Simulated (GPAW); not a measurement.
# Core-hole calculation of the Mg K edge in MgSe (P6_3mc), part 3 of 3

Aim: the dependence of the Mg K near-edge features of MgSe (P6_3mc) on volume.

GPAW 26.7.0; X-ray absorption from dipole matrix elements to empty bands, plane-wave PAW LDA.

So far. Step 4 (Spectrum with FCH, Mg atom 3): The hole costs E(hole) − E(ground) = 1304.74 eV, and the lowest empty level of the hole cell on the spectrum's mesh lies at 3.80 eV, which puts the zero at 1308.53 eV. One term is added: -12.89 eV, since the hole is spin-paired here and a spin-polarised one costs that much less in the free atom (computed apart). The photon energy is then 1295.64 eV. The tabulated edge of the element is 1303 eV.

**7. Reference energy of the supercell**

Level of this step: plane-wave PAW DFT, LDA, self-consistent field (GPAW).

The cell and mesh change for the next run, so it gets a reference energy of its own.

The cell differs from the one that the last finished run ended in (a 7.086 → 7.384 Å, b 7.086 → 7.384 Å, c 7.770 → 8.097 Å).

Input file scf.py:

```python
import numpy as np
from ase import Atoms
from ase.parallel import parprint, paropen
from gpaw import GPAW, PW, FermiDirac, Mixer, MixerDif, setup_paths
from gpaw.test import gen
setup_paths.insert(0, '.')
gen('Mg', name='nch1s', xcname='LDA', corehole=(1, 0, 0), write_xml=True)
from gpaw.mpi import world
world.barrier()

atoms = Atoms('Se6Mg6',
    cell=[[6.39489996, 3.69209721, 0],
     [6.39489996, -3.69209721, 0],
     [-4.26326664, 0, -6.88421448]],
    scaled_positions=[[0.20777075, 0.54110408, 0.62331224],
     [0.54110408, 0.87443741, 0.62331224],
     [0.87443741, 0.20777075, 0.62331224],
     [0.04110408, 0.70777075, 0.12331224],
     [0.37443741, 0.04110408, 0.12331224],
     [0.70777075, 0.37443741, 0.12331224],
     [0.00056259, 0.33389592, 0.00168776],
     [0.33389592, 0.66722925, 0.00168776],
     [0.66722925, 0.00056259, 0.00168776],
     [0.16722925, 0.83389592, 0.50168776],
     [0.50056259, 0.16722925, 0.50168776],
     [0.83389592, 0.50056259, 0.50168776]],
    pbc=True)
atoms.calc = calc = GPAW(legacy_gpaw=True, mode=PW(430), xc='LDA', setups={6: 'nch1s'},
    kpts={'size': (2, 2, 2), 'gamma': True}, occupations=FermiDirac(0.02),
    charge=0, mixer=Mixer(0.1, 5, 50), maxiter=150,
    convergence={'density': 0.0001}, txt='scf.txt')
energy = atoms.get_potential_energy() + calc.get_reference_energy()
ef = calc.get_fermi_level()
out = dict(energy=energy, fermi=ef, forces=atoms.get_forces().tolist())
parprint(f'all-electron energy {energy:.4f} eV, Fermi level {ef:.4f} eV')
ev = np.array([[calc.get_eigenvalues(k, s) for k in range(len(calc.get_ibz_k_points()))] for s in range(calc.get_number_of_spins())])
out['homo'], out['lumo'], out['counts'] = ev[ev < ef].max(), ev[ev > ef].min(), sorted(set((ev < ef).sum((0, 2)).tolist()))
out['filled'] = (ev[:, 0] < ef).sum(1).tolist()
import json
with paropen('out.json', 'w') as f:
    json.dump(out, f)
```

Launch:

```sh
OMP_NUM_THREADS=1 mpirun -n 2 gpaw python scf.py
```

Numbers of over 12 decimals in the logs are rounded to 6 here.

Log:

```text
Input parameters:
  convergence: {density: 0.0001}
  kpts: {gamma: True,
         size: (2, 2, 2)}
  maxiter: 150
  mixer: {backend: pulay,
          beta: 0.1,
          method: separate,
          nmaxold: 5,
          weight: 50}
  mode: {ecut: 430.0,
         name: pw}
  occupations: {fixmagmom: False,
                name: fermi-dirac,
                width: 0.02}
  setups: {6: nch1s}

Initialize ...

[...]
2s(2) :    -2.913890     0.147237
3s(2) :    -0.175717     1.006311
2p(6) :    -1.717103     0.101380
3p(0) :    -0.050476     0.993759
*d    :     0.000000
--------------------------------

Diagonalizing with gridspacing h=0.050

state   all-electron     PAW
-------------------------------
2s:      -2.913890    -2.914469
2p:      -1.717103    -1.717995
*d:                    0.032132
*f:                    0.068122
-------------------------------
all-electron energy -428717.1817 eV, Fermi level 2.2240 eV
[key lines of the parts left out:]
Converged after 15 iterations.
Dipole moment: (-8.028121, 0.000010, 12.211982) |e|*Ang
Free energy:    -50.759746
Fermi level: 2.22403
```

Wall time 49 s (2 MPI ranks of Arm Neoverse V1, shared host); peak memory 0.31 GiB.

Reference energy: -428717.182 eV with the cores included.

**8. Spectrum with FCH, Mg atom 3**

Shorter bonds are expected to push antibonding states and scattering resonances up, and longer ones down; the cell is scaled to test that.

Changed against the first core-hole run: volume scale from 1 to 1.03.

Input file xas.py:

```python
import numpy as np
from ase import Atoms
from ase.parallel import parprint, paropen
from gpaw import GPAW, PW, FermiDirac, Mixer, MixerDif, setup_paths
from gpaw.test import gen
setup_paths.insert(0, '.')
gen('Mg', name='fch1s', xcname='LDA', corehole=(1, 0, 1), write_xml=True)
from gpaw.mpi import world
world.barrier()

atoms = Atoms('Se6Mg6',
    cell=[[6.39489996, 3.69209721, 0],
     [6.39489996, -3.69209721, 0],
     [-4.26326664, 0, -6.88421448]],
    scaled_positions=[[0.20777075, 0.54110408, 0.62331224],
     [0.54110408, 0.87443741, 0.62331224],
     [0.87443741, 0.20777075, 0.62331224],
     [0.04110408, 0.70777075, 0.12331224],
     [0.37443741, 0.04110408, 0.12331224],
     [0.70777075, 0.37443741, 0.12331224],
     [0.00056259, 0.33389592, 0.00168776],
     [0.33389592, 0.66722925, 0.00168776],
     [0.66722925, 0.00056259, 0.00168776],
     [0.16722925, 0.83389592, 0.50168776],
     [0.50056259, 0.16722925, 0.50168776],
     [0.83389592, 0.50056259, 0.50168776]],
    pbc=True)
atoms.calc = calc = GPAW(legacy_gpaw=True, mode=PW(430), xc='LDA', setups={6: 'fch1s'},
    kpts={'size': (2, 2, 2), 'gamma': True}, occupations=FermiDirac(0.02),
    charge=0, mixer=Mixer(0.1, 5, 50), maxiter=150,
    convergence={'density': 0.0001}, txt='scf.txt')
energy = atoms.get_potential_energy() + calc.get_reference_energy()
ef = calc.get_fermi_level()
out = dict(energy=energy, fermi=ef, forces=atoms.get_forces().tolist())
parprint(f'all-electron energy {energy:.4f} eV, Fermi level {ef:.4f} eV')
ev = np.array([[calc.get_eigenvalues(k, s) for k in range(len(calc.get_ibz_k_points()))] for s in range(calc.get_number_of_spins())])
out['homo'], out['lumo'], out['counts'] = ev[ev < ef].max(), ev[ev > ef].min(), sorted(set((ev < ef).sum((0, 2)).tolist()))
out['filled'] = (ev[:, 0] < ef).sum(1).tolist()

from ase.units import Ha
from gpaw.xas import dipole_matrix_elements
nb = int(calc.get_number_of_electrons() / 2) + 196
top, nb = nb, nb + 8 + nb // 12
nscf = calc.fixed_density(kpts={'size': (3, 3, 3), 'gamma': True}, nbands=nb,
    convergence={'bands': top, 'eigenstates': 1e-5}, maxiter=60, txt='nscf.txt')
cell = atoms.cell.array
ops = [cell.T @ U.T @ np.linalg.inv(cell.T) for U in nscf.wfs.kd.symmetry.op_scc]
filled = [48]  # bands filled in the ground state, by spin
E = np.arange(-6, 34, 0.1)
fwhm = np.interp(E, [4, 25], [0.9, 3.5])
Y, X, zero, highest = 0, 0, 1e9, 1e9
for spin in range(nscf.get_number_of_spins()):
    wfs = nscf.wfs
    A = dipole_matrix_elements(wfs.setups[6])
    eps = np.zeros((wfs.kd.nibzkpts, nb))
    d = np.zeros((3, A.shape[1], wfs.kd.nibzkpts, nb), complex)
    for kpt in wfs.kpt_u:
        if kpt.s == spin and 6 in kpt.P_ani:
            eps[kpt.k] = kpt.eps_n * Ha
            d[:, :, kpt.k] = (kpt.weight * wfs.nspins / 2) ** 0.5 * np.inner(A, kpt.P_ani[6])
    world.sum(eps)
    world.sum(d)
    T = np.einsum('amkn,bmkn->abkn', d, d.conj()).real
    T = sum(np.einsum('ai,ijkn,bj->abkn', R, T, R) for R in ops) / len(ops)
    empty = np.ones_like(eps, bool) & (np.arange(nb) >= filled[spin])
    zero, highest = min(zero, eps[empty].min()), min(highest, eps[:, top - 1].min())
    lines = [(eps, T, empty)] if spin == 0 else lines + [(eps, T, empty)]
for eps, T, empty in lines:
    f = np.einsum('aakn->akn', T).reshape(3, -1)
    x = eps.ravel() - zero
    w = np.interp(x, E, fwhm) / 2.35482
    g = np.exp(-0.5 * ((E[:, None] - x) / w) ** 2) / (w * (2 * np.pi) ** 0.5)
    Y = Y + (f * empty.ravel()) @ g.T
    X = X + (f * ~empty.ravel()) @ g.T
out.update(E=E.round(2).tolist(), xas=Y.tolist(), xes=X.tolist(), zero=zero, valid=highest - zero, nk=len(eps), nb=nb)
for i in range(0, len(E), 10):
    parprint(f'{E[i]:7.2f}', *(f'{v:10.3e}' for v in Y[:, i]))
import json
with paropen('out.json', 'w') as f:
    json.dump(out, f)
```

Launch:

```sh
OMP_NUM_THREADS=1 mpirun -n 2 gpaw python xas.py
```

Log:

```text
Input parameters:
  convergence: {density: 0.0001}
  kpts: {gamma: True,
         size: (2, 2, 2)}
  maxiter: 150
  mixer: {backend: pulay,
          beta: 0.1,
          method: separate,
          nmaxold: 5,
          weight: 50}
  mode: {ecut: 430.0,
         name: pw}
  occupations: {fixmagmom: False,
                name: fermi-dirac,
                width: 0.02}
  setups: {6: fch1s}

Initialize ...

[...]
*d    :     0.000000
--------------------------------

Diagonalizing with gridspacing h=0.050

state   all-electron     PAW
-------------------------------
2s:      -4.035788    -4.036322
2p:      -2.903993    -2.904657
*d:                   -0.118527
*f:                   -0.020612
-------------------------------
all-electron energy -427412.1394 eV, Fermi level 2.2043 eV
[...]
32.00  5.512e-06  5.512e-06  6.699e-06
  33.00  5.526e-06  5.526e-06  7.410e-06
[key lines of the parts left out:]
Converged after 16 iterations.
Dipole moment: (-7.713117, 0.099672, 12.769405) |e|*Ang
Free energy:    -61.511417
Fermi level: 2.20432
```

Wall time 8 min (2 MPI ranks); peak memory 0.64 GiB.

| E (eV) | first run | this run |
| --- | --- | --- |
| -2.0 | 0.00 | 0.00 |
| -1.0 | 0.00 | 0.00 |
| 0.0 | 0.00 | 0.00 |
| 1.0 | 0.18 | 0.13 |
| 2.0 | 2.03 | 1.93 |
| 3.0 | 1.92 | 2.07 |
| 4.0 | 1.83 | 1.86 |
| 5.0 | 1.80 | 1.87 |
| 6.0 | 0.95 | 0.96 |
| 7.0 | 1.03 | 1.03 |
| 8.0 | 0.95 | 0.93 |
| 9.0 | 0.86 | 0.86 |
| 10.0 | 0.89 | 0.90 |
| 11.0 | 0.94 | 0.95 |
| 12.0 | 0.99 | 0.95 |
| 13.0 | 0.76 | 0.72 |
| 14.0 | 0.68 | 0.68 |
| 15.0 | 0.75 | 0.77 |
| 16.0 | 0.83 | 0.83 |
| 17.0 | 0.81 | 0.80 |
| 18.0 | 0.75 | 0.74 |
| 19.0 | 0.69 | 0.68 |
| 20.0 | 0.65 | 0.65 |
| 21.0 | 0.65 | 0.65 |
| 22.0 | 0.65 | 0.66 |
| 23.0 | 0.64 | 0.63 |
| 24.0 | 0.60 | 0.59 |
| 25.0 | 0.56 | 0.56 |
| 26.0 | 0.55 | 0.57 |
| 27.0 | 0.58 | 0.60 |
| 28.0 | 0.63 | 0.65 |
| 29.0 | 0.66 | 0.68 |
| 30.0 | 0.66 | 0.66 |
| 31.0 | 0.63 | 0.62 |
| 32.0 | 0.61 | 0.62 |

The scaled spectrum changes by 4 % r.m.s. The highest intensity below 16 eV goes from 2.4 eV (2.44) to 2.5 eV (2.51).

The photon energy of the zero moves by -0.04 eV.

**9. Reference energy of the supercell**

The cell changes for the next run, so it gets a reference energy of its own.

The cell differs from the one that the last finished run ended in (a 7.384 → 7.525 Å, b 7.384 → 7.525 Å, c 8.097 → 8.252 Å).

scf.py: that of step 7 with these lines changed.

```diff
@@ -11,5 +11,5 @@
 atoms = Atoms('Se6Mg6',
-    cell=[[6.39489996, 3.69209721, 0],
-     [6.39489996, -3.69209721, 0],
-     [-4.26326664, 0, -6.88421448]],
+    cell=[[6.51673677, 3.76243973, 0],
+     [6.51673677, -3.76243973, 0],
+     [-4.34449118, 0, -7.0153738]],
     scaled_positions=[[0.20777075, 0.54110408, 0.62331224],
```

Launch:

```sh
OMP_NUM_THREADS=1 mpirun -n 2 gpaw python scf.py
```

Log:

```text
Input parameters:
  convergence: {density: 0.0001}
  kpts: {gamma: True,
         size: (2, 2, 2)}
  maxiter: 150
  mixer: {backend: pulay,
          beta: 0.1,
          method: separate,
          nmaxold: 5,
          weight: 50}
  mode: {ecut: 430.0,
         name: pw}
  occupations: {fixmagmom: False,
                name: fermi-dirac,
                width: 0.02}
  setups: {6: nch1s}

Initialize ...

[...]
2s(2) :    -2.913890     0.147237
3s(2) :    -0.175717     1.006311
2p(6) :    -1.717103     0.101380
3p(0) :    -0.050476     0.993759
*d    :     0.000000
--------------------------------

Diagonalizing with gridspacing h=0.050

state   all-electron     PAW
-------------------------------
2s:      -2.913890    -2.914469
2p:      -1.717103    -1.717995
*d:                    0.032132
*f:                    0.068122
-------------------------------
all-electron energy -428716.7136 eV, Fermi level 1.7414 eV
[key lines of the parts left out:]
Converged after 15 iterations.
Dipole moment: (-8.917882, -0.000000, 11.886927) |e|*Ang
Free energy:    -50.291693
Fermi level: 1.74143
```

Wall time 50 s (2 MPI ranks); peak memory 0.31 GiB.

Reference energy: -428716.714 eV with the cores included.

**10. Spectrum with FCH, Mg atom 3**

Shorter bonds are expected to push antibonding states and scattering resonances up, and longer ones down; the cell is scaled to test that.

Changed against the first core-hole run: volume scale from 1 to 1.09.

xas.py: that of step 8 with these lines changed.

```diff
@@ -11,5 +11,5 @@
 atoms = Atoms('Se6Mg6',
-    cell=[[6.39489996, 3.69209721, 0],
-     [6.39489996, -3.69209721, 0],
-     [-4.26326664, 0, -6.88421448]],
+    cell=[[6.51673677, 3.76243973, 0],
+     [6.51673677, -3.76243973, 0],
+     [-4.34449118, 0, -7.0153738]],
     scaled_positions=[[0.20777075, 0.54110408, 0.62331224],
@@ -41,3 +41,3 @@
 from gpaw.xas import dipole_matrix_elements
-nb = int(calc.get_number_of_electrons() / 2) + 196
+nb = int(calc.get_number_of_electrons() / 2) + 207
 top, nb = nb, nb + 8 + nb // 12
```

Launch:

```sh
OMP_NUM_THREADS=1 mpirun -n 2 gpaw python xas.py
```

Log:

```text
Input parameters:
  convergence: {density: 0.0001}
  kpts: {gamma: True,
         size: (2, 2, 2)}
  maxiter: 150
  mixer: {backend: pulay,
          beta: 0.1,
          method: separate,
          nmaxold: 5,
          weight: 50}
  mode: {ecut: 430.0,
         name: pw}
  occupations: {fixmagmom: False,
                name: fermi-dirac,
                width: 0.02}
  setups: {6: fch1s}

Initialize ...

[...]
*d    :     0.000000
--------------------------------

Diagonalizing with gridspacing h=0.050

state   all-electron     PAW
-------------------------------
2s:      -4.035788    -4.036322
2p:      -2.903993    -2.904657
*d:                   -0.118527
*f:                   -0.020612
-------------------------------
all-electron energy -427411.1032 eV, Fermi level 1.8146 eV
[...]
32.00  5.672e-06  5.672e-06  7.437e-06
  33.00  5.964e-06  5.964e-06  7.313e-06
[key lines of the parts left out:]
Converged after 16 iterations.
Dipole moment: (-8.575532, 0.098509, 12.474407) |e|*Ang
Free energy:    -60.475255
Fermi level: 1.81461
```

The job ended after 8.8 min (2 MPI ranks; peak memory 0.68 GiB).

| E (eV) | first run | this run |
| --- | --- | --- |
| -2.0 | 0.00 | 0.00 |
| -1.0 | 0.00 | 0.00 |
| 0.0 | 0.00 | 0.00 |
| 1.0 | 0.18 | 0.08 |
| 2.0 | 2.03 | 1.66 |
| 3.0 | 1.92 | 2.35 |
| 4.0 | 1.83 | 1.96 |
| 5.0 | 1.80 | 1.96 |
| 6.0 | 0.95 | 0.98 |
| 7.0 | 1.03 | 1.01 |
| 8.0 | 0.95 | 0.90 |
| 9.0 | 0.86 | 0.88 |
| 10.0 | 0.89 | 0.92 |
| 11.0 | 0.94 | 0.95 |
| 12.0 | 0.99 | 0.86 |
| 13.0 | 0.76 | 0.67 |
| 14.0 | 0.68 | 0.69 |
| 15.0 | 0.75 | 0.79 |
| 16.0 | 0.83 | 0.82 |
| 17.0 | 0.81 | 0.78 |
| 18.0 | 0.75 | 0.72 |
| 19.0 | 0.69 | 0.68 |
| 20.0 | 0.65 | 0.66 |
| 21.0 | 0.65 | 0.66 |
| 22.0 | 0.65 | 0.66 |
| 23.0 | 0.64 | 0.62 |
| 24.0 | 0.60 | 0.59 |
| 25.0 | 0.56 | 0.58 |
| 26.0 | 0.55 | 0.61 |
| 27.0 | 0.58 | 0.66 |
| 28.0 | 0.63 | 0.69 |
| 29.0 | 0.66 | 0.68 |
| 30.0 | 0.66 | 0.65 |
| 31.0 | 0.63 | 0.64 |
| 32.0 | 0.61 | 0.66 |

Against the first run the r.m.s. difference is 12 %. A shift of +0.2 eV leaves 8 %. The highest intensity below 16 eV goes from 2.4 eV (2.44) to 2.6 eV (2.63).

The photon energy of the zero moves by -0.09 eV.

**11. The volumes side by side**

| volume | nearest distance (Å) | shift of the zero (eV) | maximum 1 (eV above own zero) | maximum 2 (eV above own zero) | maximum 3 (eV above own zero) | maximum 4 (eV above own zero) |
| --- | --- | --- | --- | --- | --- | --- |
| 0.91 | 2.495 | +0.13 | 2.2 | 4.4 | 6.8 | 12.1 |
| 1 | 2.574 | +0.00 | 2.4 | 4.6 | 6.8 | 11.7 |
| 1.03 | 2.600 | -0.04 | 2.5 | 4.6 | 6.8 | 11.5 |
| 1.09 | 2.649 | -0.09 | 2.6 | 4.7 | 6.8 | 11.3 |

The curves, each shifted by its zero's change so that they share one photon-energy axis, counted from the zero at V × 1:

| E (eV) | V × 0.91 | V × 1 | V × 1.03 | V × 1.09 |
| --- | --- | --- | --- | --- |
| -2.0 | 0.00 | 0.00 | 0.00 | 0.00 |
| -1.0 | 0.00 | 0.00 | 0.00 | 0.00 |
| 0.0 | 0.00 | 0.00 | 0.00 | 0.00 |
| 1.0 | 0.36 | 0.18 | 0.15 | 0.10 |
| 2.0 | 2.00 | 2.03 | 2.00 | 1.90 |
| 3.0 | 1.61 | 1.92 | 2.03 | 2.24 |
| 4.0 | 1.70 | 1.83 | 1.87 | 1.99 |
| 5.0 | 1.68 | 1.80 | 1.83 | 1.88 |
| 6.0 | 0.93 | 0.95 | 0.96 | 0.96 |
| 7.0 | 1.03 | 1.03 | 1.02 | 1.00 |
| 8.0 | 0.98 | 0.95 | 0.93 | 0.89 |
| 9.0 | 0.86 | 0.86 | 0.87 | 0.89 |
| 10.0 | 0.85 | 0.89 | 0.90 | 0.92 |
| 11.0 | 0.86 | 0.94 | 0.95 | 0.96 |
| 12.0 | 1.04 | 0.99 | 0.94 | 0.84 |
| 13.0 | 0.94 | 0.76 | 0.72 | 0.66 |
| 14.0 | 0.74 | 0.68 | 0.68 | 0.70 |
| 15.0 | 0.71 | 0.75 | 0.77 | 0.80 |
| 16.0 | 0.80 | 0.83 | 0.83 | 0.82 |
| 17.0 | 0.85 | 0.81 | 0.80 | 0.78 |
| 18.0 | 0.81 | 0.75 | 0.74 | 0.72 |
| 19.0 | 0.73 | 0.69 | 0.68 | 0.67 |
| 20.0 | 0.67 | 0.65 | 0.65 | 0.66 |
| 21.0 | 0.64 | 0.65 | 0.65 | 0.66 |
| 22.0 | 0.63 | 0.65 | 0.66 | 0.65 |
| 23.0 | 0.64 | 0.64 | 0.63 | 0.62 |
| 24.0 | 0.63 | 0.60 | 0.59 | 0.59 |
| 25.0 | 0.58 | 0.56 | 0.56 | 0.58 |
| 26.0 | 0.54 | 0.55 | 0.57 | 0.61 |
| 27.0 | 0.52 | 0.58 | 0.61 | 0.66 |
| 28.0 | 0.53 | 0.63 | 0.65 | 0.69 |
| 29.0 | 0.58 | 0.66 | 0.68 | 0.68 |
| 30.0 | 0.62 | 0.66 | 0.66 | 0.64 |
| 31.0 | 0.64 | 0.63 | 0.62 | 0.64 |

**12. Results**

```yaml
absorber_and_edge: Mg K, atom 3 of the ground-state input (counted from 1)
surroundings: 4 Se at 2.57 Å (tetrahedral, site symmetry 3m)
highest_intensity_below_16_ev: 2.4 eV above the zero, height 2.44
photon_energy_of_the_zero_with_the_added_terms: 1295.6 eV (raw 1308.5 eV; LDA puts this hole about 6 eV below PBE, itself good to a few eV)
```

What this shows: From V × 0.91 to V × 1.09 the nearest distance grows by 0.155 Å and the zero moves by -0.23 eV. Above their own zero, the maxima move from 2.2 to 2.6 eV, from 4.4 to 4.7 eV, from 6.8 to 6.8 eV and from 12.1 to 11.3 eV. The one highest in energy moves most, in the direction that the rule ΔE·R² ≈ constant for scattering resonances gives. The Mg K edge of atom 3, with 4 Se at 2.57 Å (tetrahedral, site symmetry 3m), has its highest intensity of the first 16 eV at 2.4 eV above the zero, near 1298 eV in photon energy (LDA puts this hole about 6 eV below PBE, itself good to a few eV), 2.4 times the mean level of the first 20 eV (Gaussian full width 0.9 eV up to 4 eV, rising linearly to 3.5 eV at 25 eV). At the Mg K edge of atom 3 polarisation matters most near 4.9 eV, where the curves differ by 0.8 on this scale. The mesh is coarse (0.35 Å⁻¹ between points), so small maxima may be mesh ripples. The structure is a computed Materials Project entry and may be a hypothetical form.

[Banner, clock and machine lines of the logs are left out without a mark of their own.]

[Logs are printed without paths, hosts, clocks, repeated set-up lines and the standing remarks that a program may print on its own settings, such as how far it seeks lower states.]

[Hosts, paths, dates, database ids (printed as entryN), source tags and the programs' standing remarks are cut or masked in the printed files.]

[Lists of maxima count a maximum above −3 eV only where it reaches 4 % of the highest in the window and stands out from its surroundings by 2 % of it (1.5 % where it reaches 55 %); shoulders and weaker maxima are passed over, and of the rest the first, up to two pre-edge ones and the few strongest are named.]
